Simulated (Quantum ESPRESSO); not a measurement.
# CrPbO3: parallel and opposed starts

Wanted: the moments of CrPbO3 and the energy of each order that was tried.

Method: PBEsol; plane waves with GBRV 1.5 PBEsol potentials, no spin-orbit coupling, in Quantum ESPRESSO 7.5.

Experimental background.

For PbCrO3, cubic perovskite (earlier literature sample), “Unraveling structural, electronic, and magnetic ambiguities in Pb1-deltaCrO3 with an insulating charge-transfer band structure” (2024, arxiv:2410.11649) quotes earlier work: moment (ordered Cr moment from earlier neutron diffraction) 2.2 μB [literature value quoted from earlier neutron diffraction; measurement temperature not …].

**1. The structure**

Symmetry: Pm-3m, No. 221, cubic system. The conventional cell has a = 4.011 Å, b = 4.011 Å, c = 4.011 Å, α = 90.00°, β = 90.00°, γ = 90.00°. Cr has 6 O at 2.01 Å nearest. Nearest to Pb lie 12 O at 2.84 Å. O has 2 Cr at 2.01 Å nearest. Farther neighbours and most contacts between anions are not listed.

The cell comes from Materials Project 2023-11-01, a database of computed structures, and need not be the stable phase.

**2. Run 1 (ferro +)**

The signs are those of the starting moments on the seeded atoms, the atoms that are given a moment.

pw.in reads:

```
&CONTROL
  calculation = 'scf'
  prefix = 'pwscf'
  outdir = './tmp'
  pseudo_dir = './pseudo'
  disk_io = 'nowf'
/
&SYSTEM
  ibrav = 0
  celldm(1) = 8
  nat = 5
  ntyp = 3
  ecutwfc = 40
  ecutrho = 280
  nbnd = 34
  occupations = 'smearing'
  smearing = 'fd'
  degauss = 0.00367493
  nspin = 2
  starting_magnetization(1) = 0.2143
  starting_magnetization(2) = 0
  starting_magnetization(3) = 0
/
&ELECTRONS
  conv_thr = 1d-08
  electron_maxstep = 150
  mixing_beta = 0.3
/
ATOMIC_SPECIES
Cr     51.9961 cr_pbesol_v1.5.uspp.F.UPF
Pb    207.2000 pb_pbesol_v1.uspp.F.UPF
O      15.9990 o_pbesol_v1.2.uspp.F.UPF
CELL_PARAMETERS alat
   0.9475086788874    0.0000000000000    0.0000000000000
   0.0000000000000    0.9475086788874    0.0000000000000
   0.0000000000000    0.0000000000000    0.9475086788874
ATOMIC_POSITIONS crystal
Cr      0.0000000000    0.0000000000    0.0000000000
Pb      0.5000000000    0.5000000000    0.5000000000
O       0.0000000000    0.0000000000    0.5000000000
O       0.0000000000    0.5000000000    0.0000000000
O       0.5000000000    0.0000000000    0.0000000000
K_POINTS automatic
6 6 6 0 0 0
```

Launch:

```bash
$ OMP_NUM_THREADS=1 mpirun -n 4 pw.x -nk 4 -in pw.in > pw.out
```

Output:

```text
Program PWSCF v.7.5 starts

     Message from routine setup:
     using ibrav=0 with symmetry is DISCOURAGED, use correct ibrav instead

     K-points division:     npool     =       4
     Subspace diagonalization in iterative solution of the eigenvalue problem:

     G-vector sticks info
     --------------------
     sticks:   dense  smooth     PW     G-vecs:    dense   smooth      PW
     Sum        1281     733    225                34457    14795    2553

     Using Slab Decomposition

     bravais-lattice index     =            0
     lattice parameter (alat)  =       8.0000  a.u.
     unit-cell volume          =     435.5315 (a.u.)^3
     number of atoms/cell      =            5
     number of atomic types    =            3
     number of electrons       =        46.00
     number of Kohn-Sham states=           34
     kinetic-energy cutoff     =      40.0000  Ry
     charge density cutoff     =     280.0000  Ry
     scf convergence threshold =      1.0E-08
     mixing beta               =       0.3000
     number of iterations used =            8  plain     mixing
     Exchange-correlation= SLA  PW   PSX  PSC
                           (   1   4  10   8   0   0   0)

     celldm(1)=   8.000000  celldm(2)=   0.000000  celldm(3)=   0.000000
     celldm(4)=   0.000000  celldm(5)=   0.000000  celldm(6)=   0.000000

     crystal axes: (cart. coord. in units of alat)
               a(1) = (   0.947509   0.000000   0.000000 )
               a(2) = (   0.000000   0.947509   0.000000 )
               a(3) = (   0.000000   0.000000   0.947509 )

     reciprocal axes: (cart. coord. in units 2 pi/alat)
               b(1) = (  1.055399  0.000000  0.000000 )
               b(2) = (  0.000000  1.055399  0.000000 )
               b(3) = (  0.000000  0.000000  1.055399 )

     PseudoPot. # 1 for Cr read from file:
     cr_pbesol_v1.5.uspp.F.UPF
     Pseudo is Ultrasoft + core correction, Zval = 14.0
     Generated by new atomic code, or converted to UPF format
     Using radial grid of  857 points,  6 beta functions with:
                l(1) =   0
                l(2) =   0
                l(3) =   1
                l(4) =   1
                l(5) =   2
                l(6) =   2
     Q(r) pseudized with  8 coefficients,  rinner =    0.950   0.950   0.950
                                                       0.950   0.950

     PseudoPot. # 2 for Pb read from file:
     pb_pbesol_v1.uspp.F.UPF
     Pseudo is Ultrasoft + core correction, Zval = 14.0
     Generated by new atomic code, or converted to UPF format
     Using radial grid of  899 points,  6 beta functions with:
                l(1) =   0
                l(2) =   0
                l(3) =   1
                l(4) =   1
                l(5) =   2
                l(6) =   2
     Q(r) pseudized with  6 coefficients,  rinner =    1.000   1.000   1.000
                                                       1.000   1.000

     PseudoPot. # 3 for O  read from file:
     o_pbesol_v1.2.uspp.F.UPF
     Pseudo is Ultrasoft + core correction, Zval =  6.0
     Generated by new atomic code, or converted to UPF format
     Using radial grid of  737 points,  5 beta functions with:
                l(1) =   0
                l(2) =   0
                l(3) =   1
                l(4) =   1
                l(5) =   2
     Q(r) pseudized with  8 coefficients,  rinner =    0.900   0.900   0.900
                                                       0.900   0.900

     atomic species   valence    mass     pseudopotential
     Cr               14.00    51.99610     Cr( 1.00)
     Pb               14.00   207.20000     Pb( 1.00)
     O                 6.00    15.99900     O ( 1.00)

     Starting magnetic structure
     atomic species   magnetization
     Cr              0.214
     Pb              0.000
     O               0.000

     48 Sym. Ops., with inversion, found

   Cartesian axes

     site n.     atom                  positions (alat units)
         1        Cr     tau(   1) = (   0.0000000   0.0000000   0.0000000  )
         2        Pb     tau(   2) = (   0.4737543   0.4737543   0.4737543  )
         3        O      tau(   3) = (   0.0000000   0.0000000   0.4737543  )
         4        O      tau(   4) = (   0.0000000   0.4737543   0.0000000  )
         5        O      tau(   5) = (   0.4737543   0.0000000   0.0000000  )

     number of k points=    20  Fermi-Dirac smearing, width (Ry)=  0.0037
                       cart. coord. in units 2pi/alat
        k(    1) = (   0.0000000   0.0000000   0.0000000), wk =   0.0046296
        k(    2) = (   0.0000000   0.0000000   0.1758999), wk =   0.0277778
        k(    3) = (   0.0000000   0.0000000   0.3517998), wk =   0.0277778
        k(    4) = (   0.0000000   0.0000000  -0.5276997), wk =   0.0138889
        k(    5) = (   0.0000000   0.1758999   0.1758999), wk =   0.0555556
        [... 15 further k-points ...]

     Dense  grid:    34457 G-vectors     FFT dimensions: (  45,  45,  45)

     Smooth grid:    14795 G-vectors     FFT dimensions: (  32,  32,  32)

     Check: negative core charge=   -0.000005
     Generating pointlists ...
     new r_m :   0.1954 (alat units)  1.5634 (a.u.) for type    1
     new r_m :   0.2764 (alat units)  2.2110 (a.u.) for type    2
     new r_m :   0.1954 (alat units)  1.5634 (a.u.) for type    3

     Initial potential from superposition of free atoms

     starting charge      44.9979, renormalised to      46.0000

     negative rho (up, down):  8.738E-03 8.436E-03
     Starting wfcs are   31 randomized atomic wfcs +    3 random wfcs

     Self-consistent Calculation

     iteration #  1     ecut=    40.00 Ry     beta= 0.30
     Davidson diagonalization with overlap
     ethr =  1.00E-02,  avg # of iterations =  4.6

     negative rho (up, down):  7.842E-03 8.056E-03

     total energy              =    -435.68447745 Ry
     estimated scf accuracy    <       1.65204312 Ry

     total magnetization       =     2.00 Bohr mag/cell
     absolute magnetization    =     2.17 Bohr mag/cell

     iteration #  2     ecut=    40.00 Ry     beta= 0.30
     Davidson diagonalization with overlap
     ethr =  3.59E-03,  avg # of iterations =  1.8

     negative rho (up, down):  7.519E-03 7.933E-03

     total energy              =    -435.56569883 Ry
     estimated scf accuracy    <       3.78520160 Ry

     total magnetization       =     2.57 Bohr mag/cell
     absolute magnetization    =     2.79 Bohr mag/cell

     iteration #  3     ecut=    40.00 Ry     beta= 0.30
     Davidson diagonalization with overlap
     ethr =  3.59E-03,  avg # of iterations =  1.6

     negative rho (up, down):  7.075E-03 7.928E-03

     total energy              =    -436.04374804 Ry
     estimated scf accuracy    <       0.32892374 Ry

     total magnetization       =     2.00 Bohr mag/cell
     absolute magnetization    =     2.21 Bohr mag/cell

     [... further iterations left out ...]

     iteration # 10     ecut=    40.00 Ry     beta= 0.30
     Davidson diagonalization with overlap
     ethr =  8.41E-09,  avg # of iterations =  6.3

     negative rho (up, down):  6.883E-03 9.238E-03

     total energy              =    -436.06030755 Ry
     estimated scf accuracy    <       0.00001793 Ry

     total magnetization       =     2.00 Bohr mag/cell
     absolute magnetization    =     2.33 Bohr mag/cell

     iteration # 11     ecut=    40.00 Ry     beta= 0.30
     Davidson diagonalization with overlap
     ethr =  8.41E-09,  avg # of iterations =  2.1

     negative rho (up, down):  6.884E-03 9.237E-03

     total energy              =    -436.06031031 Ry
     estimated scf accuracy    <       0.00000059 Ry

     total magnetization       =     2.00 Bohr mag/cell
     absolute magnetization    =     2.32 Bohr mag/cell

     iteration # 12     ecut=    40.00 Ry     beta= 0.30
     Davidson diagonalization with overlap
     ethr =  1.29E-09,  avg # of iterations =  1.4

     negative rho (up, down):  6.884E-03 9.236E-03

     total energy              =    -436.06031041 Ry
     estimated scf accuracy    <       0.00000014 Ry

     total magnetization       =     2.00 Bohr mag/cell
     absolute magnetization    =     2.32 Bohr mag/cell

     iteration # 13     ecut=    40.00 Ry     beta= 0.30
     Davidson diagonalization with overlap
     ethr =  3.01E-10,  avg # of iterations =  1.6

     negative rho (up, down):  6.883E-03 9.235E-03

     Magnetic moment per site  (integrated on atomic sphere of radius R)
     atom   1 (R=0.195)  charge= 10.8334  magn=  1.8097
     atom   2 (R=0.276)  charge= 11.2768  magn= -0.0072
     atom   3 (R=0.195)  charge=  5.3826  magn= -0.0491
     atom   4 (R=0.195)  charge=  5.3826  magn= -0.0491
     atom   5 (R=0.195)  charge=  5.3826  magn= -0.0491

     End of self-consistent calculation

     [... lines left out ...]
     the Fermi energy is    10.2045 ev

!    total energy              =    -436.06031051 Ry
     estimated scf accuracy    <          1.6E-09 Ry
     smearing contrib. (-TS)   =      -0.00218794 Ry
     internal energy E=F+TS    =    -436.05812257 Ry

     The total energy is F=E-TS. E is the sum of the following terms:
     one-electron contribution =    -135.64159879 Ry
     hartree contribution      =      96.37803455 Ry
     xc contribution           =    -106.45776861 Ry
     ewald contribution        =    -290.33678971 Ry

     total magnetization       =     2.00 Bohr mag/cell
     absolute magnetization    =     2.32 Bohr mag/cell

     convergence has been achieved in  13 iterations

=------------------------------------------------------------------------------=
   JOB DONE.
=------------------------------------------------------------------------------=
```

It took 12 s on 4 MPI ranks of Arm Neoverse V2, shared host; peak memory 0.42 GiB.

Spin moment in the atom's sphere by atom:

```tsv
atom	spin moment in the atom's sphere (μB)
Cr1	1.81
Pb2	-0.01
O3	-0.05
O4	-0.05
O5	-0.05
```

This step gave:

```
smearing term TS       : 0.02977 eV
magnetization          : 2 μB
absolute magnetization : 2.324 μB
final state            : ferromagnetic
```

**3. Run 2, typed as antiferro q=(0,0,1/2) +−**

This order needs a doubled cell of 10 atoms. The wavevector q is in fractions of the reciprocal vectors of the crystal's primitive cell, as the cells of these inputs are built from it; moments change sign between cells as cos(2π q·R).

pw.in reads:

```
&CONTROL
  calculation = 'scf'
  prefix = 'pwscf'
  outdir = './tmp'
  pseudo_dir = './pseudo'
  disk_io = 'nowf'
/
&SYSTEM
  ibrav = 0
  celldm(1) = 8
  nat = 10
  ntyp = 4
  ecutwfc = 40
  ecutrho = 280
  nbnd = 60
  occupations = 'smearing'
  smearing = 'fd'
  degauss = 0.00367493
  nspin = 2
  starting_magnetization(1) = 0.2143
  starting_magnetization(2) = -0.2143
  starting_magnetization(3) = 0
  starting_magnetization(4) = 0
/
&ELECTRONS
  conv_thr = 2d-08
  electron_maxstep = 150
  mixing_beta = 0.3
/
ATOMIC_SPECIES
Cr1    51.9961 cr_pbesol_v1.5.uspp.F.UPF
Cr2    51.9961 cr_pbesol_v1.5.uspp.F.UPF
Pb    207.2000 pb_pbesol_v1.uspp.F.UPF
O      15.9990 o_pbesol_v1.2.uspp.F.UPF
CELL_PARAMETERS alat
   0.9475086788874    0.0000000000000    0.0000000000000
   0.0000000000000    0.9475086788874    0.0000000000000
   0.0000000000000    0.0000000000000    1.8950173577747
ATOMIC_POSITIONS crystal
Cr1     0.0000000000    0.0000000000    0.0000000000
Cr2     0.0000000000    0.0000000000    0.5000000000
Pb      0.5000000000    0.5000000000    0.2500000000
Pb      0.5000000000    0.5000000000    0.7500000000
O       0.0000000000    0.0000000000    0.2500000000
O       0.0000000000    0.0000000000    0.7500000000
O       0.0000000000    0.5000000000    0.0000000000
O       0.0000000000    0.5000000000    0.5000000000
O       0.5000000000    0.0000000000    0.0000000000
O       0.5000000000    0.0000000000    0.5000000000
K_POINTS automatic
6 6 3 0 0 0
```

Output:

```text
[banner, memory and clock lines left out]
Program PWSCF v.7.5 starts

     Message from routine setup:
     using ibrav=0 with symmetry is DISCOURAGED, use correct ibrav instead

     bravais-lattice index     =            0
     lattice parameter (alat)  =       8.0000  a.u.
     unit-cell volume          =     871.0630 (a.u.)^3
     number of atoms/cell      =           10
     number of atomic types    =            4
     number of electrons       =        92.00
     number of Kohn-Sham states=           60
     kinetic-energy cutoff     =      40.0000  Ry
     charge density cutoff     =     280.0000  Ry
     scf convergence threshold =      2.0E-08
     mixing beta               =       0.3000
     number of iterations used =            8  plain     mixing
     Exchange-correlation= SLA  PW   PSX  PSC
                           (   1   4  10   8   0   0   0)

     celldm(1)=   8.000000  celldm(2)=   0.000000  celldm(3)=   0.000000
     celldm(4)=   0.000000  celldm(5)=   0.000000  celldm(6)=   0.000000

     crystal axes: (cart. coord. in units of alat)
               a(1) = (   0.947509   0.000000   0.000000 )
               a(2) = (   0.000000   0.947509   0.000000 )
               a(3) = (   0.000000   0.000000   1.895017 )

     reciprocal axes: (cart. coord. in units 2 pi/alat)
               b(1) = (  1.055399  0.000000  0.000000 )
               b(2) = (  0.000000  1.055399  0.000000 )
               b(3) = (  0.000000  0.000000  0.527700 )

     PseudoPot. # 1 for Cr read from file:
     cr_pbesol_v1.5.uspp.F.UPF
     Pseudo is Ultrasoft + core correction, Zval = 14.0

     PseudoPot. # 2 for Cr read from file:
     cr_pbesol_v1.5.uspp.F.UPF
     Pseudo is Ultrasoft + core correction, Zval = 14.0

     PseudoPot. # 3 for Pb read from file:
     pb_pbesol_v1.uspp.F.UPF
     Pseudo is Ultrasoft + core correction, Zval = 14.0

     PseudoPot. # 4 for O  read from file:
     o_pbesol_v1.2.uspp.F.UPF
     Pseudo is Ultrasoft + core correction, Zval =  6.0

     atomic species   valence    mass     pseudopotential
     Cr1              14.00    51.99610     Cr( 1.00)
     Cr2              14.00    51.99610     Cr( 1.00)
     Pb               14.00   207.20000     Pb( 1.00)
     O                 6.00    15.99900     O ( 1.00)

     Starting magnetic structure
     atomic species   magnetization
     Cr1             0.214
     Cr2            -0.214
     Pb              0.000
     O               0.000

     16 Sym. Ops., with inversion, found

   Cartesian axes

     site n.     atom                  positions (alat units)
         1        Cr1    tau(   1) = (   0.0000000   0.0000000   0.0000000  )
         2        Cr2    tau(   2) = (   0.0000000   0.0000000   0.9475087  )
         3        Pb     tau(   3) = (   0.4737543   0.4737543   0.4737543  )
         4        Pb     tau(   4) = (   0.4737543   0.4737543   1.4212630  )
         5        O      tau(   5) = (   0.0000000   0.0000000   0.4737543  )
         6        O      tau(   6) = (   0.0000000   0.0000000   1.4212630  )
         7        O      tau(   7) = (   0.0000000   0.4737543   0.0000000  )
         8        O      tau(   8) = (   0.0000000   0.4737543   0.9475087  )
         9        O      tau(   9) = (   0.4737543   0.0000000   0.0000000  )
        10        O      tau(  10) = (   0.4737543   0.0000000   0.9475087  )

     number of k points=    20  Fermi-Dirac smearing, width (Ry)=  0.0037
                       cart. coord. in units 2pi/alat
        k(    1) = (   0.0000000   0.0000000   0.0000000), wk =   0.0092593
        k(    2) = (   0.0000000   0.0000000   0.1758999), wk =   0.0185185
        k(    3) = (   0.0000000   0.1758999   0.0000000), wk =   0.0370370
        k(    4) = (   0.0000000   0.1758999   0.1758999), wk =   0.0740741
        k(    5) = (   0.0000000   0.3517998   0.0000000), wk =   0.0370370
        [... 15 further k-points ...]

     Dense  grid:    69001 G-vectors     FFT dimensions: (  45,  45,  81)

     Smooth grid:    29657 G-vectors     FFT dimensions: (  32,  32,  64)

     Check: negative core charge=   -0.000005
     Generating pointlists ...
     new r_m :   0.1954 (alat units)  1.5634 (a.u.) for type    1
     new r_m :   0.1954 (alat units)  1.5634 (a.u.) for type    2
     new r_m :   0.2764 (alat units)  2.2110 (a.u.) for type    3
     new r_m :   0.1954 (alat units)  1.5634 (a.u.) for type    4

     Initial potential from superposition of free atoms

     starting charge      89.9957, renormalised to      92.0000

     negative rho (up, down):  1.704E-02 1.690E-02
     Starting wfcs are   62 randomized atomic wfcs

     Self-consistent Calculation

     iteration #  1     ecut=    40.00 Ry     beta= 0.30
     Davidson diagonalization with overlap
     ethr =  1.00E-02,  avg # of iterations =  2.0

     negative rho (up, down):  1.640E-02 1.582E-02

     total energy              =    -871.35302861 Ry
     estimated scf accuracy    <       3.33201632 Ry

     total magnetization       =    -0.00 Bohr mag/cell
     absolute magnetization    =     4.26 Bohr mag/cell

     iteration #  2     ecut=    40.00 Ry     beta= 0.30
     Davidson diagonalization with overlap
     ethr =  3.62E-03,  avg # of iterations =  2.0

     negative rho (up, down):  1.593E-02 1.532E-02

     total energy              =    -871.08399502 Ry
     estimated scf accuracy    <       7.82695357 Ry

     total magnetization       =     0.00 Bohr mag/cell
     absolute magnetization    =     5.16 Bohr mag/cell

     [... further iterations left out ...]

     iteration # 15     ecut=    40.00 Ry     beta= 0.30
     Davidson diagonalization with overlap
     ethr =  4.59E-10,  avg # of iterations =  1.3

     negative rho (up, down):  1.638E-02 1.619E-02

     total energy              =    -872.12224186 Ry
     estimated scf accuracy    <       0.00000004 Ry

     total magnetization       =    -0.00 Bohr mag/cell
     absolute magnetization    =     4.39 Bohr mag/cell

     iteration # 16     ecut=    40.00 Ry     beta= 0.30
     Davidson diagonalization with overlap
     ethr =  4.03E-11,  avg # of iterations =  5.2

     negative rho (up, down):  1.637E-02 1.618E-02

     Magnetic moment per site  (integrated on atomic sphere of radius R)
     atom   1 (R=0.195)  charge= 10.8294  magn=  1.7130
     atom   2 (R=0.195)  charge= 10.8282  magn= -1.7128
     atom   3 (R=0.276)  charge= 11.2770  magn= -0.0000
     atom   4 (R=0.276)  charge= 11.2770  magn= -0.0000
     atom   5 (R=0.195)  charge=  5.3853  magn= -0.0000
     atom   6 (R=0.195)  charge=  5.3853  magn= -0.0000
     atom   7 (R=0.195)  charge=  5.3811  magn= -0.0512
     atom   8 (R=0.195)  charge=  5.3805  magn=  0.0512
     atom   9 (R=0.195)  charge=  5.3811  magn= -0.0512
     atom  10 (R=0.195)  charge=  5.3805  magn=  0.0512

     End of self-consistent calculation

     [... lines left out ...]
     the Fermi energy is    10.1916 ev

!    total energy              =    -872.12224190 Ry
     estimated scf accuracy    <          8.2E-09 Ry
     smearing contrib. (-TS)   =      -0.00388156 Ry
     internal energy E=F+TS    =    -872.11836034 Ry

     The total energy is F=E-TS. E is the sum of the following terms:
     one-electron contribution =    -271.24186854 Ry
     hartree contribution      =     192.67847868 Ry
     xc contribution           =    -212.88139106 Ry
     ewald contribution        =    -580.67357942 Ry

     total magnetization       =    -0.00 Bohr mag/cell
     absolute magnetization    =     4.39 Bohr mag/cell

     convergence has been achieved in  16 iterations
```

Wall time 58 s (4 MPI ranks); peak memory 0.85 GiB.

Spin moment in the atom's sphere by atom:

```tsv
atom	spin moment in the atom's sphere (μB)
Cr1	1.71
Cr2	-1.71
Pb3	0.00
Pb4	0.00
O5	0.00
O6	0.00
O7	-0.05
O8	0.05
O9	-0.05
O10	0.05
```

Read from the output:

```yaml
smearing_term_ts: 0.05281 eV
magnetization: 0 μB
absolute_magnetization: 4.39 μB
final_state: antiferromagnetic
```

(Part 1 of 2 ends here.)

[Logs and program files are shortened in this print: banners, set-up blocks, solver, clock and traceback lines can be left out without a mark of their own.]

[Logs are printed without paths, hosts, clocks, repeated set-up lines and the standing remarks that a program may print on its own settings, such as how far it seeks lower states.]

[Hosts, paths, dates, database ids (printed as entryN), source tags and the programs' standing remarks are cut or masked in the printed files.]

[Where a cell is said to come from a database of computed structures, the database is the Materials Project.]
